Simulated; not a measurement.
# V_N-V_Al (+2) in a 54-atom cell of AlN (F-43m)

One charge state (+2) of a complex in AlN (F-43m), run in a cell of 54 host atoms with 1 N and 1 Al taken out.

Calculated with an electronic-structure code; plane-wave PAW DFT, r2SCAN and PBEsol; relaxation and single points of a defect supercell at fixed charge in a uniform background.

## 1. Set-up

The cell holds 52 atoms: 26 Al and 26 N. Cell: a = 9.269 Å, b = 9.269 Å, c = 9.269 Å, α = 60.0°, β = 60.0°, γ = 60.0°. It derives from AlN (space group F-43m). Nearest the centre at fractional (0.375, 0.375, 0.542): Al27 at 2.38 Å, Al31 at 2.38 Å, Al43 at 2.38 Å, N12 at 2.38 Å, N24 at 2.38 Å, N28 at 2.38 Å, N16 at 3.23 Å, N10 at 3.23 Å. The cell carries charge +2.

As a file:

```xyz
52
Lattice="0.0000 6.5542 6.5542 6.5542 0.0000 6.5542 6.5542 6.5542 0.0000" Properties=species:S:1:pos:R:3 pbc="T T T"
Al    0.0000    0.0000    0.0000
N     1.0924    1.0924    1.0924
Al    2.1847    2.1847    0.0000
N     3.2771    3.2771    1.0924
Al    4.3695    4.3695    0.0000
N     5.4618    5.4618    1.0924
Al    2.1847    0.0000    2.1847
N     3.2771    1.0924    3.2771
Al    4.3695    2.1847    2.1847
N     5.4618    3.2771    3.2771
Al    6.5542    4.3695    2.1847
N     7.6466    5.4618    3.2771
Al    4.3695    0.0000    4.3695
N     5.4618    1.0924    5.4618
Al    6.5542    2.1847    4.3695
N     7.6466    3.2771    5.4618
Al    8.7389    4.3695    4.3695
N     9.8313    5.4618    5.4618
Al    0.0000    2.1847    2.1847
N     1.0924    3.2771    3.2771
Al    2.1847    4.3695    2.1847
N     3.2771    5.4618    3.2771
Al    4.3695    6.5542    2.1847
N     5.4618    7.6466    3.2771
Al    2.1847    2.1847    4.3695
N     3.2771    3.2771    5.4618
Al    4.3695    4.3695    4.3695
N     7.6466    7.6466    5.4618
Al    4.3695    2.1847    6.5542
N     5.4618    3.2771    7.6466
Al    6.5542    4.3695    6.5542
N     7.6466    5.4618    7.6466
Al    8.7389    6.5542    6.5542
N     9.8313    7.6466    7.6466
Al    0.0000    4.3695    4.3695
N     1.0924    5.4618    5.4618
Al    2.1847    6.5542    4.3695
N     3.2771    7.6466    5.4618
Al    4.3695    8.7389    4.3695
N     5.4618    9.8313    5.4618
Al    2.1847    4.3695    6.5542
N     3.2771    5.4618    7.6466
Al    4.3695    6.5542    6.5542
N     5.4618    7.6466    7.6466
Al    6.5542    8.7389    6.5542
N     7.6466    9.8313    7.6466
Al    4.3695    4.3695    8.7389
N     5.4618    5.4618    9.8313
Al    6.5542    6.5542    8.7389
N     7.6466    7.6466    9.8313
Al    8.7389    8.7389    8.7389
N     9.8313    9.8313    9.8313
```

Screening for the image-charge correction: ε∞ = 4.64, ε0 = 8.51, computed on the host (DFPT, PBEsol, on the r2SCAN cell), and a cell off the functional's own equilibrium shifts the ionic part.

The cell's shortest repeat is 9.3 Å.

## 2. Geometry, r2SCAN

Each atom starts 0.05 Å or so off its site in a random direction: a symmetric start keeps its symmetry, and would miss off-centre moves and Jahn–Teller distortions. Forces are taken at one point at (¼, ¼, ¼). The cell holds 2 electrons fewer than the neutral one, with a uniform background that keeps it neutral on the whole.

Input file qp2.relax/input.yaml:

```yaml
crystal:
  lattice:
    - [0.0, 6.55418986, 6.55418986]
    - [6.55418986, 0.0, 6.55418986]
    - [6.55418986, 6.55418986, 0.0]
  atoms:
    - { symbol: Al, position: [0.0, 0.0, 0.0] }
    - { symbol: "N", position: [0.08333333, 0.08333333, 0.08333333] }
    - { symbol: Al, position: [0.0, 0.0, 0.33333333] }
    - { symbol: "N", position: [0.08333333, 0.08333333, 0.41666667] }
    - { symbol: Al, position: [0.0, 0.0, 0.66666667] }
    - { symbol: "N", position: [0.08333333, 0.08333333, 0.75] }
    - { symbol: Al, position: [0.0, 0.33333333, 0.0] }
    - { symbol: "N", position: [0.08333333, 0.41666667, 0.08333333] }
    - { symbol: Al, position: [0.0, 0.33333333, 0.33333333] }
    - { symbol: "N", position: [0.08333333, 0.41666667, 0.41666667] }
    - { symbol: Al, position: [0.0, 0.33333333, 0.66666667] }
    - { symbol: "N", position: [0.08333333, 0.41666667, 0.75] }
    - { symbol: Al, position: [0.0, 0.66666667, 0.0] }
    - { symbol: "N", position: [0.08333333, 0.75, 0.08333333] }
    - { symbol: Al, position: [0.0, 0.66666667, 0.33333333] }
    - { symbol: "N", position: [0.08333333, 0.75, 0.41666667] }
    - { symbol: Al, position: [0.0, 0.66666667, 0.66666667] }
    - { symbol: "N", position: [0.08333333, 0.75, 0.75] }
    - { symbol: Al, position: [0.33333333, 0.0, 0.0] }
    - { symbol: "N", position: [0.41666667, 0.08333333, 0.08333333] }
    - { symbol: Al, position: [0.33333333, 0.0, 0.33333333] }
    - { symbol: "N", position: [0.41666667, 0.08333333, 0.41666667] }
    - { symbol: Al, position: [0.33333333, 0.0, 0.66666667] }
    - { symbol: "N", position: [0.41666667, 0.08333333, 0.75] }
    - { symbol: Al, position: [0.33333333, 0.33333333, 0.0] }
    - { symbol: "N", position: [0.41666667, 0.41666667, 0.08333333] }
    - { symbol: Al, position: [0.33333333, 0.33333333, 0.33333333] }
    - { symbol: "N", position: [0.41666667, 0.41666667, 0.75] }
    - { symbol: Al, position: [0.33333333, 0.66666667, 0.0] }
    - { symbol: "N", position: [0.41666667, 0.75, 0.08333333] }
    - { symbol: Al, position: [0.33333333, 0.66666667, 0.33333333] }
    - { symbol: "N", position: [0.41666667, 0.75, 0.41666667] }
    - { symbol: Al, position: [0.33333333, 0.66666667, 0.66666667] }
    - { symbol: "N", position: [0.41666667, 0.75, 0.75] }
    - { symbol: Al, position: [0.66666667, 0.0, 0.0] }
    - { symbol: "N", position: [0.75, 0.08333333, 0.08333333] }
    - { symbol: Al, position: [0.66666667, 0.0, 0.33333333] }
    - { symbol: "N", position: [0.75, 0.08333333, 0.41666667] }
    - { symbol: Al, position: [0.66666667, 0.0, 0.66666667] }
    - { symbol: "N", position: [0.75, 0.08333333, 0.75] }
    - { symbol: Al, position: [0.66666667, 0.33333333, 0.0] }
    - { symbol: "N", position: [0.75, 0.41666667, 0.08333333] }
    - { symbol: Al, position: [0.66666667, 0.33333333, 0.33333333] }
    - { symbol: "N", position: [0.75, 0.41666667, 0.41666667] }
    - { symbol: Al, position: [0.66666667, 0.33333333, 0.66666667] }
    - { symbol: "N", position: [0.75, 0.41666667, 0.75] }
    - { symbol: Al, position: [0.66666667, 0.66666667, 0.0] }
    - { symbol: "N", position: [0.75, 0.75, 0.08333333] }
    - { symbol: Al, position: [0.66666667, 0.66666667, 0.33333333] }
    - { symbol: "N", position: [0.75, 0.75, 0.41666667] }
    - { symbol: Al, position: [0.66666667, 0.66666667, 0.66666667] }
    - { symbol: "N", position: [0.75, 0.75, 0.75] }
  host:
    repeats: [3, 3, 3]
    atoms:
      - { symbol: Al, position: [0.0, 0.0, 0.0] }
      - { symbol: "N", position: [0.25, 0.25, 0.25] }
total_charge: 2
basis:
  ecutwfc: 500
  xc_grid: 2
hamiltonian:
  xc: r2scan
  pseudopotentials: { kind: paw, paw: { folder: soft_1 } }
kpoints:
  mp_grid: { grid: [1, 1, 1], shift: [0.25, 0.25, 0.25] }
scf:
  occupations: { method: fixed }
  max_iter: 80
output:
  forces: true
  charged_corrections:
    epsilon: 4.64
    static_epsilon: 8.51
    defect_position: [0.375, 0.375, 0.541667]
relax:
  f_tol: 0.02
  max_steps: 80
  random_displacement: { amplitude: 0.05, seed: 3567 }
checkpoint:
  write: "../qp2.relax.run"
  compress: false
  write_wavefunctions: true
  write_every: 100000
```

The run is started by

```
> dft run input.yaml --threads 4 --pin off --max-ram 7536MiB --backend cpu --events-out ev --progress --plain --runs-dir out
```

Numbers of over 12 decimals in the logs are rounded to 6 here.

The log of the run:

```text
[... repeated set-up lines and file paths are left out, and long positions are rounded to six places ...]
Engine: dft, aarch64-unknown-linux-gnu
Pseudopotentials: kind: paw
Pseudopotential: Al, paw, valence charge 3, recommended cutoff 500 eV (meta_gga), soft_1/Al.paw
Pseudopotential: N, paw, valence charge 5, recommended cutoff 500 eV (meta_gga), soft_1/N.paw
Functional definition: r2SCAN
  parameter k0 = 0.174
  parameter k1 = 0.065
  parameter a1 = 4.9479
  exchange = r2scan_x(k0 = k0, k1 = k1, a1 = a1)
  correlation = r2scan_c
Crystal: 52 atoms, lattice volume = 563.102 Å³
Basis set: ecut = 500 eV, 14331 PW (Γ), exchange–correlation on 144×144×144 points (8 copies of the dense FFT grid, shifted against one another)
Bands: 155, of which v1, the nominal top of the filled ones, is band 103 counted from 1 (102 counted from 0)
Symmetry: 1 space group operations
k-points: 1
Non-local potential: Al, projectors of the file, l = 0: 2, l = 1: 2, l = 2: 1
Non-local potential: N, projectors of the file, l = 0: 2, l = 1: 2, l = 2: 1
PAW form: soft (Blöchl's): semilocal exchange-correlation on the pseudo side does not see the compensation charge
PAW frozen core: Al, regenerated for the run's functional (the file was generated under x = pbe(κ = 0.804, μ = 0.219515), c = pbe(β = 0.066725))
PAW frozen core: N, regenerated for the run's functional (the file was generated under x = pbe(κ = 0.804, μ = 0.219515), c = pbe(β = 0.066725))
PAW one-centre angular grid: Al, 302 points (default); XC on 160 Gauss nodes
PAW one-centre angular grid: N, 302 points (default); XC on 160 Gauss nodes
Initial density: superposition of atomic densities (chi_scale 0.1, normalization cell, long waves kept (reshape's long-wave potential 0.14 eV rms))
Initial wavefunctions: pseudopotential atomic-orbital guess
Functional: x = r2scan, c = r2scan; τ floored in thin density (d = 2e-4 eV/Å³)
SCF iter   1: F=—  HF=-24176.329353 eV  |F-HF|=—  |Δ(HF+E_count)|=         —  Δρ=1.44e-1  dr2=1.54e2  dr2_τ=1.50e1  ethr=3.10e-3  ⟨swp⟩=5.0  Hψ=509  notcnv=0  defer=50
preconditioner: auto → Resta (q_TF=auto, 2.307 Å⁻¹)  ε∞=3.3  [insulator: Δε(μ)=0.078 eV  Ē_g=14.945 eV  n_scr=112 (ndim 8)  ℏωp=22.5 eV  f_vac=0.000  ε∞_Penn≈3.3]
SCF iter   2: F=—  HF=-24139.873283 eV  |F-HF|=—  |Δ(HF+E_count)|=    3.65e1  Δρ=6.92e-2  dr2=4.04e1  dr2_τ=4.94e0  ethr=3.10e-3  ⟨swp⟩=3.0  Hψ=315  notcnv=0  defer=50
SCF iter   3: F=—  HF=-24146.561880 eV  |F-HF|=—  |Δ(HF+E_count)|=    6.69e0  Δρ=6.22e-2  dr2=3.05e1  dr2_τ=3.32e0  ethr=3.10e-3  ⟨swp⟩=3.0  Hψ=347  notcnv=0  defer=50
SCF iter   4: F=—  HF=-24141.574401 eV  |F-HF|=—  |Δ(HF+E_count)|=    4.99e0  Δρ=3.43e-2  dr2=9.94e0  dr2_τ=2.54e-1  ethr=3.10e-3  ⟨swp⟩=2.0  Hψ=267  notcnv=0  defer=50
SCF iter   5: F=—  HF=-24143.491112 eV  |F-HF|=—  |Δ(HF+E_count)|=    1.92e0  Δρ=4.82e-2  dr2=2.60e1  dr2_τ=1.05e0  ethr=3.10e-3  ⟨swp⟩=3.0  Hψ=269  notcnv=0  defer=50  recentre
SCF iter   6: F=—  HF=-24140.714047 eV  |F-HF|=—  |Δ(HF+E_count)|=    2.78e0  Δρ=2.89e-2  dr2=8.38e0  dr2_τ=3.76e-1  ethr=3.10e-3  ⟨swp⟩=2.0  Hψ=194  notcnv=0  defer=50
SCF iter   7: F=—  HF=-24140.663333 eV  |F-HF|=—  |Δ(HF+E_count)|=   5.07e-2  Δρ=2.06e-2  dr2=4.99e0  dr2_τ=2.05e-1  ethr=3.10e-3  ⟨swp⟩=2.0  Hψ=165  notcnv=0  defer=48
SCF iter   8: F=—  HF=-24140.466858 eV  |F-HF|=—  |Δ(HF+E_count)|=   1.96e-1  Δρ=8.05e-3  dr2=6.13e-1  dr2_τ=2.52e-2  ethr=2.42e-3  ⟨swp⟩=1.0  Hψ=107  notcnv=0  defer=48
SCF iter   9: F=—  HF=-24140.450843 eV  |F-HF|=—  |Δ(HF+E_count)|=   1.60e-2  Δρ=5.40e-3  dr2=2.58e-1  dr2_τ=1.14e-2  ethr=2.98e-4  ⟨swp⟩=2.0  Hψ=109  notcnv=0  defer=50
SCF iter  10: F=—  HF=-24140.445988 eV  |F-HF|=—  |Δ(HF+E_count)|=   4.86e-3  Δρ=5.40e-3  dr2=2.91e-1  dr2_τ=1.14e-2  ethr=1.25e-4  ⟨swp⟩=2.0  Hψ=109  notcnv=0  defer=49
SCF iter  11: F=—  HF=-24140.437103 eV  |F-HF|=—  |Δ(HF+E_count)|=   8.89e-3  Δρ=3.00e-3  dr2=9.11e-2  dr2_τ=4.94e-4  ethr=1.25e-4  ⟨swp⟩=1.0  Hψ=107  notcnv=0  defer=48
SCF iter  12: F=—  HF=-24140.434657 eV  |F-HF|=—  |Δ(HF+E_count)|=   2.45e-3  Δρ=1.24e-3  dr2=1.39e-2  dr2_τ=5.27e-4  ethr=4.42e-5  ⟨swp⟩=1.0  Hψ=107  notcnv=0  defer=48
SCF iter  13: F=—  HF=-24140.435487 eV  |F-HF|=—  |Δ(HF+E_count)|=   8.30e-4  Δρ=2.12e-3  dr2=4.72e-2  dr2_τ=1.61e-3  ethr=6.76e-6  ⟨swp⟩=2.0  Hψ=109  notcnv=0  defer=50  recentre
SCF iter  14: F=—  HF=-24140.434347 eV  |F-HF|=—  |Δ(HF+E_count)|=   1.14e-3  Δρ=8.31e-4  dr2=6.66e-3  dr2_τ=4.70e-5  ethr=6.76e-6  ⟨swp⟩=2.0  Hψ=109  notcnv=0  defer=48
SCF iter  15: F=—  HF=-24140.433930 eV  |F-HF|=—  |Δ(HF+E_count)|=   4.17e-4  Δρ=2.17e-4  dr2=4.65e-4  dr2_τ=3.05e-6  ethr=3.23e-6  ⟨swp⟩=1.0  Hψ=155  notcnv=0  defer=48
SCF iter  16: F=—  HF=-24140.433925 eV  |F-HF|=—  |Δ(HF+E_count)|=   5.34e-6  Δρ=8.59e-5  dr2=7.28e-5  dr2_τ=3.04e-6  ethr=2.26e-7  ⟨swp⟩=1.0  Hψ=107  notcnv=0  defer=48
SCF iter  17: F=—  HF=-24140.433927 eV  |F-HF|=—  |Δ(HF+E_count)|=   2.65e-6  Δρ=8.18e-5  dr2=6.75e-5  dr2_τ=2.71e-6  ethr=3.53e-8  ⟨swp⟩=1.0  Hψ=107  notcnv=0  defer=48
SCF iter  18: F=—  HF=-24140.433926 eV  |F-HF|=—  |Δ(HF+E_count)|=   1.05e-6  Δρ=4.47e-5  dr2=2.00e-5  dr2_τ=3.33e-7  ethr=3.28e-8  ⟨swp⟩=1.0  Hψ=107  notcnv=0  defer=48
SCF iter  19: F=-24140.433925 eV  HF=-24140.433926 eV  |F-HF|=4.70e-7  |Δ(HF+E_count)|=   3.30e-7  Δρ=8.84e-6  dr2=6.75e-7  dr2_τ=2.11e-8  ethr=4.85e-9  ⟨swp⟩=3.0  Hψ=300  notcnv=0
SCF 1 converged in 19 iterations: F = -24140.433925 eV  dr2 = 6.75e-7
  greatest PAW one-centre occupation: 0.811 electrons in one spin orbital (limit 2), on the N atom at site 23 (counted from 0), in its partial waves of l = 0
relax step   1: F+E_penalty+E_count = -24140.43392533 eV  Δ(F+E_penalty+E_count) = +0.000e0 eV  max|allowed force component| = 2.280e0 eV/Å  Δτ_max = 0.0000 Å  (19 SCF iters, dr2 threshold 1.00e-5 eV, accepted)
[... the SCF cycles and remarks between the steps are left out from here to the last step ...]
relax step   2: F+E_penalty+E_count = -24142.86748706 eV  Δ(F+E_penalty+E_count) = -2.434e0 eV  max|allowed force component| = 1.449e0 eV/Å  Δτ_max = 0.1881 Å  (18 SCF iters, dr2 threshold 1.00e-4 eV, accepted)
relax step   3: F+E_penalty+E_count = -24143.89421681 eV  Δ(F+E_penalty+E_count) = -1.027e0 eV  max|allowed force component| = 8.267e-1 eV/Å  Δτ_max = 0.1995 Å  (14 SCF iters, dr2 threshold 1.00e-4 eV, accepted)
relax step   4: F+E_penalty+E_count = -24144.02630632 eV  Δ(F+E_penalty+E_count) = -1.321e-1 eV  max|allowed force component| = 4.804e-1 eV/Å  Δτ_max = 0.1196 Å  (13 SCF iters, dr2 threshold 1.00e-4 eV, accepted)
relax step   5: F+E_penalty+E_count = -24144.06878325 eV  Δ(F+E_penalty+E_count) = -4.248e-2 eV  max|allowed force component| = 1.949e-1 eV/Å  Δτ_max = 0.1016 Å  (12 SCF iters, dr2 threshold 7.51e-5 eV, accepted)
relax step   6: F+E_penalty+E_count = -24144.08205617 eV  Δ(F+E_penalty+E_count) = -1.327e-2 eV  max|allowed force component| = 1.525e-2 eV/Å  Δτ_max = 0.0368 Å  (10 SCF iters, dr2 threshold 6.25e-6 eV, accepted)
iter 1 solved again at ethr=3.64e-10 eV; its pass at ethr=3.10e-3 eV (dr2=7.49e-7 eV) is discarded
SCF iter   1: F=—  HF=-24144.082057 eV  |F-HF|=—  |Δ(HF+E_count)|=         —  Δρ=9.91e-6  dr2=7.58e-7  dr2_τ=3.38e-8  ethr=3.64e-10  ⟨swp⟩=1.0  Hψ=367  notcnv=0  defer=44
SCF iter   2: F=—  HF=-24144.082058 eV  |F-HF|=—  |Δ(HF+E_count)|=   9.30e-7  Δρ=7.39e-5  dr2=5.36e-5  dr2_τ=2.00e-6  ethr=3.64e-10  ⟨swp⟩=2.0  Hψ=191  notcnv=0  defer=44  recentre
SCF iter   3: F=—  HF=-24144.082057 eV  |F-HF|=—  |Δ(HF+E_count)|=   9.08e-7  Δρ=1.64e-5  dr2=2.58e-6  dr2_τ=1.06e-7  ethr=3.64e-10  ⟨swp⟩=2.0  Hψ=191  notcnv=0  defer=44
SCF iter   4: F=—  HF=-24144.082057 eV  |F-HF|=—  |Δ(HF+E_count)|=   2.22e-8  Δρ=1.68e-5  dr2=2.79e-6  dr2_τ=1.53e-7  ethr=3.64e-10  ⟨swp⟩=2.0  Hψ=112  notcnv=0  defer=44
SCF iter   5: F=-24144.082057 eV  HF=-24144.082057 eV  |F-HF|=1.32e-8  |Δ(HF+E_count)|=   6.05e-8  Δρ=2.77e-6  dr2=4.02e-8  dr2_τ=1.37e-9  ethr=4.85e-11  ⟨swp⟩=3.0  Hψ=374  notcnv=0
SCF 7 converged in 5 iterations: F = -24144.082057 eV  dr2 = 4.02e-8
relax step   7: F+E_penalty+E_count = -24144.08205667 eV  Δ(F+E_penalty+E_count) = -5.032e-7 eV  max|allowed force component| = 1.593e-2 eV/Å  Δτ_max = 0.0000 Å  (5 SCF iters, accepted)
NSCF: frozen V_eff on 1 k-points
the band table was solved once a step of the walk had ended and its energy, with any forces and stress, was formed, with the checks that follow a solve (935 applications of the Hamiltonian). They found nothing against the state; [...]
iter 1 solved again at ethr=1.95e-11 eV; its pass at ethr=3.10e-3 eV (dr2=4.01e-8 eV) is discarded
SCF iter   1: F=—  HF=-24144.082057 eV  |F-HF|=—  |Δ(HF+E_count)|=         —  Δρ=2.78e-6  dr2=4.05e-8  dr2_τ=1.38e-9  ethr=1.95e-11  ⟨swp⟩=1.0  Hψ=433  notcnv=0
SCF iter   2: F=—  HF=-24144.082057 eV  |F-HF|=—  |Δ(HF+E_count)|=   1.85e-8  Δρ=8.88e-6  dr2=7.85e-7  dr2_τ=3.07e-8  ethr=1.95e-11  ⟨swp⟩=3.0  Hψ=355  notcnv=0  recentre
SCF iter   3: F=—  HF=-24144.082057 eV  |F-HF|=—  |Δ(HF+E_count)|=   9.44e-9  Δρ=6.75e-6  dr2=4.26e-7  dr2_τ=1.77e-8  ethr=1.95e-11  ⟨swp⟩=2.0  Hψ=190  notcnv=0
SCF iter   4: F=—  HF=-24144.082057 eV  |F-HF|=—  |Δ(HF+E_count)|=   6.61e-9  Δρ=8.58e-6  dr2=7.08e-7  dr2_τ=3.23e-8  ethr=1.95e-11  ⟨swp⟩=2.0  Hψ=189  notcnv=0
SCF iter   5: F=-24144.082057 eV  HF=-24144.082057 eV  |F-HF|=2.67e-9  |Δ(HF+E_count)|=   1.19e-8  Δρ=9.75e-7  dr2=7.40e-9  dr2_τ=3.09e-10  ethr=1.95e-11  ⟨swp⟩=2.0  Hψ=348  notcnv=0
SCF 8 converged in 5 iterations: F = -24144.082057 eV  dr2 = 7.40e-9
NSCF: frozen V_eff on 1 k-points
the band table was solved once a step of the walk had ended and its energy, with any forces and stress, was formed, with the checks that follow a solve (634 applications of the Hamiltonian). They found nothing against the state; [...]
SCF converged after 5 iterations
Free energy (F): -24144.082057 eV
Harris-Foulkes:  -24144.082057 eV  (|F-HF|=2.67e-9)
Internal energy: -24144.082057 eV  (E = F + TS)
E sigma→0 (E₀):  -24144.082057 eV
Fermi energy:    7.036394 eV
--- Per-component energies (eV) ---
  E_band       = 197.175252
  E_kinetic    = 4073.526145
  E_local      = -6115.460347  (includes V_loc(G=0)·N_el)
  E_nonlocal   = 1134.715954
  E_hartree    = 2305.694367
  E_xc         = -2479.215418
  E_vxc        = -3031.163257  (∫ρ·V_xc dr)
  E_paw        = -15728.597791  (= ΣΔE_a)
  E_vpaw       = -638.424332  (= ΣTr[D̂ρ^β])
  E_aug_tail   = -0.000173  (compensation charges beyond the density's cutoff)
  E_vtau       = 162.592705  (kinetic-family band-sum trace: ∫τ·v_τ [+ j·A + Jᵃ·Aᵃ] dr)
  E_ewald      = -7332.413298
  E_core_change = -2.331495  (= ΣΔE_core)
  E_smearing   = -0.000000  (= −TS)
  E_closure    = 0.000000  (closes the sum)
  E_deformation_potential = 33.121952  (in the stress; not in F)
  Σ components = -24144.082057   (vs F -24144.082057, Δ=0.00e0)
--- Forces (eV/Å), atoms counted from 1 ---
  atom   1  Al    -0.00509180     0.00582676    -0.00326111
  atom   2  N     -0.00232895     0.00765938    -0.00464912
  [... 9 atoms left out ...]
  atom  12  N     -0.00225859     0.00121944    -0.00264184
  [... 3 atoms left out ...]
  atom  16  N      0.00019520     0.00788839    -0.00025008
  [... 7 atoms left out ...]
  atom  24  N     -0.00337122     0.00261084     0.00635487
  [... 2 atoms left out ...]
  atom  27  Al     0.00441322    -0.01012945    -0.00064814
  atom  28  N     -0.00308857     0.01020628    -0.00424230
  [... 2 atoms left out ...]
  atom  31  Al    -0.00344103    -0.00890270     0.00701931
  [... 1 atom left out ...]
  atom  33  Al     0.00508996    -0.01029380     0.00851191
  [... 5 atoms left out ...]
  atom  39  Al    -0.00799348    -0.00269498     0.00449601
  [... 3 atoms left out ...]
  atom  43  Al    -0.00690080    -0.00750086     0.00995632
  [... 1 atom left out ...]
  atom  45  Al     0.00227217    -0.00681036     0.01008122
  [... 7 atoms left out ...]
  max |Σ_I F_I| component: 2.01e-2 eV/Å
--- Charged-cell corrections in eV (Makov–Payne, q = +2.000 e, ε = 8.510) ---
  F (periodic)     = -24144.082057  (uncorrected; the corrections below are reported, never added to it)
  E_corr1          = +1.183667  (monopole, q²α_M/2εL)
  F Makov-Payne    = -24142.898390  (F + E_corr1; no measured alignment; for a localised charge, not one spread in a band: unchecked)
  no potential alignment in this run, which stands beside a crystal: run the host's input off dft write-host-input, and read the two finished runs by dft place-levels (neither reads a slab, a wire or a sheet, whose cell leaves a vacuum)
--- Band table (eV) ---
  k-point 0: bands = ["-9.4103", "-8.7489", "-8.4892", "-8.3267", [... 147 left out ...] "17.5316", "17.6126", "17.6611", "17.6765"]
--- Relaxed structure (7 steps of the walk, 7 accepted, 0 SCFs on fresh bases) ---
  F+E_penalty+E_count = -24144.08205667 eV   max|allowed force component| = 1.593e-2 eV/Å
  atoms:
    - { symbol: Al, position: [-0.000304, -0.000236, -0.000596] }
    - { symbol: N, position: [0.083576, 0.082935, 0.084408] }
    [... 9 atoms left out ...]
    - { symbol: N, position: [0.063887, 0.426014, 0.755967] }
    [... 3 atoms left out ...]
    - { symbol: N, position: [0.081982, 0.750878, 0.417792] }
    [... 7 atoms left out ...]
    - { symbol: N, position: [0.429839, 0.042136, 0.760232] }
    [... 2 atoms left out ...]
    - { symbol: Al, position: [0.316735, 0.317125, 0.319861] }
    - { symbol: N, position: [0.422777, 0.430358, 0.757188] }
    [... 2 atoms left out ...]
    - { symbol: Al, position: [0.317435, 0.710201, 0.322146] }
    [... 1 atom left out ...]
    - { symbol: Al, position: [0.328573, 0.667909, 0.668547] }
    [... 5 atoms left out ...]
    - { symbol: Al, position: [0.669673, -0.001315, 0.668019] }
    [... 3 atoms left out ...]
    - { symbol: Al, position: [0.712693, 0.317969, 0.319747] }
    [... 1 atom left out ...]
    - { symbol: Al, position: [0.664429, 0.333276, 0.670427] }
    [... 7 atoms left out ...]
```

It took 2.2 min on 4 threads of Arm Neoverse N1, shared host; peak memory 1.1 GiB.

[end of part 1 of 2]

[Logs are printed without paths, hosts, clocks, repeated set-up lines and the standing remarks that a program may print on its own settings, such as how far it seeks lower states.]

[Hosts, paths, dates, database ids (printed as entryN), source tags and the programs' standing remarks are cut or masked in the printed files.]

[A defect's name tells the site on which it was built; relaxed atoms can leave that site.]

[For some hosts the program warned that the k-mesh of the response run may be too coarse for force constants and the static dielectric constant; such warnings are not shown here.]
